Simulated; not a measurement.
**GaS (P6_3/mmc): the gap up the ladder of methods**

Aim: the gap of GaS (P6_3/mmc) at several levels of theory on one structure, with the time that each takes.

Main program and level: unnamed code; density functionals, hybrids and G0W0, plane waves, PAW.

**What was measured.**

- Gap 3.05 eV: direct gap; 77 K; bulk crystal (earlier work) (quoted in “Vapor-liquid-solid growth of highly-mismatched semiconductor nanowires with high-fidelity van der Waals layer stacking”, 2022, arxiv:2211.03366).

- Gap 2.58 eV: indirect gap from Tauc plot; optical absorption, Tauc plot; 300 K; bulk crystal (layered crystal grown by chemical vapour transport with I2) (“Photoelectric Properties of GaS1−xSex (0 ≤ x ≤ 1) Layered Crystals”, 2024, pmc:11054839).

- Gap 2.52 eV: optical gap from photocurrent edge; photoconductivity spectroscopy; bulk crystal (thick flake, 300-350 nm, on Au electrodes) (“Growth and Liquid-Phase Exfoliation of GaSe1−xSx Crystals”, 2022, pmc:9605154).

Report form: the programs' logs are mostly left out.

In doubt: masses and optical values from hybrid runs of this build are listed as unsure (step 10), which bears on the screening that GW takes from such a start.

## (1) The structure

Symmetry: P6_3/mmc, No. 194, hexagonal system. The conventional cell has a = 3.585 Å, b = 3.585 Å, c = 15.500 Å, α = 90.00°, β = 90.00°, γ = 120.00°. Nearest to Ga lie 3 S at 2.34 Å and 1 Ga at 2.48 Å. Nearest to S lie 3 Ga at 2.34 Å. Farther neighbours and most contacts between anions are not listed.

The cell and positions come from the Crystallography Open Database and are kept as given unless a step says otherwise. The default PAW set here is soft_2. Its files were made with PBE.

## (2) LDA on the 12×12×2 mesh

This step: DFT, LDA, plane waves, PAW.

input.yaml reads:

```yaml
crystal:
  lattice:
    - [3.585, 0.0, 0.0]
    - [-1.7925, 3.1047010726, 0.0]
    - [0.0, 0.0, 15.5]
  atoms:
    - { symbol: Ga, position: [0.3333333333, 0.6666666667, 0.17] }
    - { symbol: Ga, position: [0.6666666667, 0.3333333333, 0.67] }
    - { symbol: Ga, position: [0.3333333333, 0.6666666667, 0.33] }
    - { symbol: Ga, position: [0.6666666667, 0.3333333333, 0.83] }
    - { symbol: S, position: [0.3333333333, 0.6666666667, 0.6] }
    - { symbol: S, position: [0.6666666667, 0.3333333333, 0.1] }
    - { symbol: S, position: [0.3333333333, 0.6666666667, 0.9] }
    - { symbol: S, position: [0.6666666667, 0.3333333333, 0.4] }
kpoints:
  mp_grid: { grid: [12, 12, 2] }
  band_path:
    path:
      - [0.0, 0.0, 0.0]
      - [0.5, 0.0, 0.0]
      - [0.33333333, 0.33333333, 0.0]
      - [0.0, 0.0, 0.5]
      - [0.5, 0.0, 0.5]
      - [0.33333333, 0.33333333, 0.5]
    npoints: 1
hamiltonian:
  xc: lda
scf:
  occupations: { method: fixed }
  n_extra_bands: 6
output:
  eigenvalues: true
```

Command:

```sh
dft run input.yaml --threads 3 --pin off --max-ram 64512MiB --backend cuda --events-out ev --progress --plain --runs-dir out --devices 1 --max-vram 24GiB  # rebuilt from the run's record
```

Elapsed: 10 s, on 1 × NVIDIA H100 80GB HBM3 (shared by 3 runs) with 3 threads of AMD EPYC 7R13 (Zen 3), shared host; peak memory 0.96 GiB.

Numbers from this step:

```
gap                  : 1.401 eV
valence top at       : Γ
conduction bottom at : Γ
least direct gap     : 1.401 eV
```

Over mesh and listed points the gap is 1.401 eV, direct, at k = Γ.

## (3) PBEsol on the 12×12×2 mesh

This step: DFT, PBEsol, plane waves, PAW.

input.yaml: that of step 2 with these lines changed.

```diff
@@ -26,3 +26,3 @@
 hamiltonian:
-  xc: lda
+  xc: pbesol
 scf:
```

Run time: 8.8 s. Hardware: 1 × NVIDIA H100 80GB HBM3 (shared by 3 runs) with 3 threads; peak memory 0.96 GiB; 12 s of CPU time.

Numbers from this step:

```yaml
gap: 1.463 eV
valence_top_at: Γ
conduction_bottom_at: M
least_direct_gap: 1.536 eV
```

Over mesh and listed points the gap is 1.463 eV, from k = Γ to k = (0.500, 0.000, 0.000). The least direct gap found is 1.536 eV, at k = Γ. PBEsol against LDA: 1.463 − 1.401 = +0.062 eV. Mesh, set of files and cutoff are the same, but the conduction bottom lies at another k point, so this need not be the shift of one pair of states.

## (4) PBE on the 12×12×2 mesh

Levels along a band path and on the mesh show where this functional puts the band edges.

This step: DFT, PBE, plane waves, PAW.

input.yaml: that of step 3 with these lines changed.

```diff
@@ -18,13 +18,10 @@
     path:
-      - [0.0, 0.0, 0.0]
-      - [0.5, 0.0, 0.0]
-      - [0.33333333, 0.33333333, 0.0]
-      - [0.0, 0.0, 0.5]
-      - [0.5, 0.0, 0.5]
-      - [0.33333333, 0.33333333, 0.5]
-    npoints: 1
+      - [[0.0, 0.0, 0.0], [0.5, 0.0, 0.0], [0.33333333, 0.33333333, 0.0], [0.0, 0.0, 0.0], [0.0, 0.0, 0.5], [0.5, 0.0, 0.5], [0.33333333, 0.33333333, 0.5], [0.0, 0.0, 0.5]]
+      - [[0.5, 0.0, 0.5], [0.5, 0.0, 0.0]]
+      - [[0.33333333, 0.33333333, 0.5], [0.33333333, 0.33333333, 0.0]]
+    npoints: 10
 hamiltonian:
-  xc: pbesol
+  xc: pbe
 scf:
-  occupations: { method: fixed }
+  occupations: { method: fermi_dirac, width: 0.02 }
   n_extra_bands: 6
@@ -32 +29,5 @@
   eigenvalues: true
+  write_density: true
+  write_potential: true
+  elf: true
+  volumetric_format: npy
```

Wall time 7.8 s (1 × NVIDIA H100 80GB HBM3 (shared by 3 runs) with 3 threads); peak memory 1.1 GiB.

Numbers from this step:

```
gap                  : 1.577 eV
valence top at       : Γ
conduction bottom at : M
least direct gap     : 1.644 eV
```

Over mesh and path the gap is 1.577 eV, from k = Γ to k = (0.500, 0.000, 0.000). The least direct gap found is 1.644 eV, at k = Γ. PBE against PBEsol: 1.577 − 1.463 = +0.114 eV, with the same mesh, files and cutoff, and both edges at the same k points.

## (5) PBE+SOC on the 12×12×2 mesh

This run has two-component orbitals with spin-orbit coupling.

This step: DFT, PBE with spin-orbit coupling, plane waves, PAW.

input.yaml, the sections that differ from step 4:

```yaml
kpoints:
  mp_grid: { grid: [12, 12, 2] }
  band_path:
    path:
      - [0.0, 0.0, 0.0]
      - [0.5, 0.0, 0.0]
      - [0.33333333, 0.33333333, 0.0]
      - [0.0, 0.0, 0.5]
      - [0.5, 0.0, 0.5]
      - [0.33333333, 0.33333333, 0.5]
    npoints: 1
scf:
  occupations: { method: fixed }
  n_extra_bands: 12
magnetization:
  noncollinear: true
  spin_orbit: true
output:
  eigenvalues: true
# crystal, hamiltonian: as in step 4
```

Wall time 8.9 s (1 × NVIDIA H100 80GB HBM3 (shared by 3 runs) with 3 threads); peak memory 1.1 GiB.

This step gave:

```
gap                  : 1.575 eV
valence top at       : Γ
conduction bottom at : M
least direct gap     : 1.643 eV
```

Over mesh and listed points the gap is 1.575 eV, from k = Γ to k = (0.500, 0.000, 0.000). The least direct gap found is 1.643 eV, at k = Γ. PBE+SOC against PBE: 1.575 − 1.577 = −0.002 eV, with the same mesh, set of files (read in its fully relativistic form for the spin-orbit run) and cutoff, and both edges at the same k points. The spin-orbit run sees mesh and listed points alone, so its gap is an upper bound: the coupling can move an edge off these points, and the change over the zone, its sign included where it is small, is not known.

## (6) HSE06 on the 6×6×2 mesh

HSE06 mixes in a quarter of exact exchange at short range.

This step: DFT, HSE06, plane waves, PAW.

input.yaml: that of step 5 with these lines changed.

```diff
@@ -15,3 +15,3 @@
 kpoints:
-  mp_grid: { grid: [12, 12, 2] }
+  mp_grid: { grid: [6, 6, 2] }
   band_path:
@@ -26,9 +26,6 @@
 hamiltonian:
-  xc: pbe
+  xc: hse06
 scf:
   occupations: { method: fixed }
-  n_extra_bands: 12
-magnetization:
-  noncollinear: true
-  spin_orbit: true
+  n_extra_bands: 6
 output:
```

It took 30 s on 1 × NVIDIA H100 80GB HBM3 (shared by 3 runs) with 3 threads; peak memory 1.7 GiB.

This step gave:

```
gap                     : 2.275 eV
valence top at          : Γ
conduction bottom at    : M
least direct gap        : 2.634 eV
exact-exchange fraction : 0.25
```

Over mesh and listed points the gap is 2.275 eV, from k = Γ to k = (0.500, 0.000, 0.000). The least direct gap found is 2.634 eV, at k = Γ. HSE06 against PBE: 2.275 − 1.577 = +0.698 eV. The runs also differ in mesh (12×12×2 and 6×6×2), so how much of this comes from the functional alone is not known.

## (7) PBE0 on the 6×6×2 mesh

PBE0 mixes in a quarter of exact exchange at all distances.

This step: DFT, PBE0, plane waves, PAW.

input.yaml: that of step 6 with these lines changed.

```diff
@@ -26,3 +26,3 @@
 hamiltonian:
-  xc: hse06
+  xc: pbe0
 scf:
@@ -32 +32,5 @@
   eigenvalues: true
+  write_density: true
+  write_potential: true
+  elf: true
+  volumetric_format: npy
```

Elapsed: 26 s, on 1 × NVIDIA H100 80GB HBM3 (shared by 3 runs) with 3 threads; peak memory 1.7 GiB.

Numbers from this step:

| Property | Result |
| --- | --- |
| gap | 2.962 eV |
| valence top at | Γ |
| conduction bottom at | M |
| least direct gap | 3.299 eV |
| exact-exchange fraction | 0.25 |

Over mesh and listed points the gap is 2.962 eV, from k = Γ to k = (0.500, 0.000, 0.000). The least direct gap found is 3.299 eV, at k = Γ. PBE0 against HSE06: 2.962 − 2.275 = +0.687 eV, with the same mesh, files and cutoff, and both edges at the same k points.

## (8) DDH-PBE0 on the 6×6×2 mesh

The input asks for a share of exact exchange of one over the crystal's ε∞, which the program works out first.

This step: DFT, dielectric-dependent PBE0 (fraction 1/eps_inf of PBE), plane waves, PAW.

input.yaml: that of step 7 with these lines changed.

```diff
@@ -14,2 +14,3 @@
     - { symbol: S, position: [0.6666666667, 0.3333333333, 0.4] }
+  host: atoms
 kpoints:
@@ -26,3 +27,6 @@
 hamiltonian:
-  xc: pbe0
+  xc:
+    exchange: pbe
+    correlation: pbe
+    exx: { coeff: inverse_dielectric }
 scf:
```

Elapsed: 66 s, on 1 × NVIDIA H100 80GB HBM3 (shared by 3 runs) with 3 threads; peak memory 2.6 GiB.

Numbers from this step:

| Property | Result |
| --- | --- |
| gap | 2.418 eV |
| valence top at | Γ |
| conduction bottom at | M |
| least direct gap | 2.643 eV |
| exact-exchange fraction | 0.1540 |

Over mesh and listed points the gap is 2.418 eV, from k = Γ to k = (0.500, 0.000, 0.000). The least direct gap found is 2.643 eV, at k = Γ. DDH-PBE0 against PBE0: 2.418 − 2.962 = −0.544 eV, with the same mesh, files and cutoff, and both edges at the same k points.

## (9) G0W0@PBE, 6×6×2 mesh, 1278 empty bands, screening to 220 eV

G0W0 replaces the xc potential by a self-energy built once from the orbitals of the start. Levels are corrected in the window of bands that the input names, at points of the mesh.

This step: G0W0 on PBE, plane waves, PAW.

input.yaml reads:

```yaml
crystal:
  lattice:
    - [3.585, 0.0, 0.0]
    - [-1.7925, 3.1047010726, 0.0]
    - [0.0, 0.0, 15.5]
  atoms:
    - { symbol: Ga, position: [0.3333333333, 0.6666666667, 0.17] }
    - { symbol: Ga, position: [0.6666666667, 0.3333333333, 0.67] }
    - { symbol: Ga, position: [0.3333333333, 0.6666666667, 0.33] }
    - { symbol: Ga, position: [0.6666666667, 0.3333333333, 0.83] }
    - { symbol: S, position: [0.3333333333, 0.6666666667, 0.6] }
    - { symbol: S, position: [0.6666666667, 0.3333333333, 0.1] }
    - { symbol: S, position: [0.3333333333, 0.6666666667, 0.9] }
    - { symbol: S, position: [0.6666666667, 0.3333333333, 0.4] }
kpoints:
  mp_grid: { grid: [6, 6, 2] }
hamiltonian:
  xc: pbe
scf:
  occupations: { method: fixed }
gw:
  n_empty_bands: 1278
  ecut_chi: 220.0
  qp_bands: [v2, c2]
  qp_kpoints: band_edges
  screening: { model: contour_deformation }
```

Elapsed: 85 s, on 1 × NVIDIA H100 80GB HBM3 (shared by 3 runs) with 3 threads; peak memory 5.7 GiB; 2.8 min of CPU time.

Numbers from this step:

| Quantity | Value |
| --- | --- |
| bands summed | 1316 |
| RPA ε∞ on this mesh (eigenvalues) | 5.329, 6.815, 6.815 |
| plane waves in the screening matrix | 1327 |
| G0W0 gap over the corrected points | 2.458 eV |
| k of the valence top | 0, 0, 0 |
| k of the conduction bottom | 0, -0.5, 0 |
| starting gap on the mesh | 1.576 eV |
| Z at the valence top | 0.7639 |
| Z at the conduction bottom | 0.7940 |
| least direct G0W0 gap over the corrected points | 2.663 eV |

Over 11 of 14 irreducible mesh points the G0W0 gap is 2.458 eV, from k = Γ to k = (0.000, -0.500, 0.000). The PBE gap of this run on the mesh is 1.576 eV. The two states that bound the G0W0 gap lie that far apart at the start, so the correction of the gap is 2.458 − 1.576 = +0.882 eV.

## (10) G0W0@HSE06, 6×6×2 mesh, 1278 empty bands, screening to 220 eV

This step: G0W0 on HSE06, plane waves, PAW.

input.yaml: that of step 9 with these lines changed.

```diff
@@ -17,3 +17,3 @@
 hamiltonian:
-  xc: pbe
+  xc: hse06
 scf:
```

Wall time 6.4 min (1 × NVIDIA H100 80GB HBM3 (shared by 3 runs) with 3 threads); peak memory 6.3 GiB; 8.3 min of CPU time.

Numbers from this step:

```yaml
bands_summed: 1316
rpa_eps_infinity_on_this_mesh_eigenvalues: 4.344, 5.443, 5.443
plane_waves_in_the_screening_matrix: 1327
g0w0_gap_over_the_corrected_points: 2.802 eV
k_of_the_valence_top: 0, 0, 0
k_of_the_conduction_bottom: 0, -0.5, 0
starting_gap_on_the_mesh: 2.275 eV
z_at_the_valence_top: 0.7926
z_at_the_conduction_bottom: 0.8182
least_direct_g0w0_gap_over_the_corrected_points: 3.140 eV
```

Over 11 of 14 irreducible mesh points the G0W0 gap is 2.802 eV, from k = Γ to k = (0.000, -0.500, 0.000). The HSE06 gap of this run on the mesh is 2.275 eV. The two states that bound the G0W0 gap lie that far apart at the start, so the correction of the gap is 2.802 − 2.275 = +0.527 eV. G0W0@HSE06 against G0W0@PBE with 1316 bands: 2.802 − 2.458 = +0.344 eV, with the same mesh, files and cutoffs, and both edges at the same k points.

## (11) G0W0@PBEsol, 6×6×2 mesh, 1278 empty bands, screening to 220 eV

This step: G0W0 on PBEsol, plane waves, PAW.

input.yaml: that of step 10 with these lines changed.

```diff
@@ -17,3 +17,3 @@
 hamiltonian:
-  xc: hse06
+  xc: pbesol
 scf:
```

The job ended after 2.1 min (1 × NVIDIA H100 80GB HBM3 (shared by 3 runs) with 3 threads; peak memory 5.7 GiB).

Numbers from this step:

```
bands summed                                    : 1316
RPA ε∞ on this mesh (eigenvalues)               : 5.577, 7.091, 7.091
plane waves in the screening matrix             : 1327
G0W0 gap over the corrected points              : 2.440 eV
k of the valence top                            : 0, 0, 0
k of the conduction bottom                      : 0, -0.5, 0
starting gap on the mesh                        : 1.461 eV
Z at the valence top                            : 0.7626
Z at the conduction bottom                      : 0.7925
least direct G0W0 gap over the corrected points : 2.612 eV
```

Over 11 of 14 irreducible mesh points the G0W0 gap is 2.440 eV, from k = Γ to k = (0.000, -0.500, 0.000). The PBEsol gap of this run on the mesh is 1.461 eV. The two states that bound the G0W0 gap lie that far apart at the start, so the correction of the gap is 2.440 − 1.461 = +0.979 eV. G0W0@PBEsol against G0W0@HSE06 with 1316 bands: 2.440 − 2.802 = −0.362 eV, with the same mesh, files and cutoffs, and both edges at the same k points.

[end of part 1 of 2]

[Paths, hosts, dates, memory and timing lines, banners, echoed tables and standing remarks are left out of the program output.]

[Logs are printed without paths, hosts, clocks, repeated set-up lines and the standing remarks that a program may print on its own settings, such as how far it seeks lower states.]

[Runs of the session that timed out or met a known fault of the program may be left out.]

[Cells called generated may have been cut or substituted from an entry of the Crystallography Open Database or the Materials Project.]

[Hosts, paths, dates, database ids (printed as entryN), source tags and the programs' standing remarks are cut or masked in the printed files.]

[Where an RPA ε∞ is given, it is that of the G0W0 mesh and is not shown converged in it. Names of k-points follow the symmetry that the program found, which can be lower than the space group named. Band edges on a path are those of the sampled points; other points can move an edge, and change direct to indirect where valleys lie close.]

[Hybrid gaps are those of their k-mesh and are not shown converged in it.]
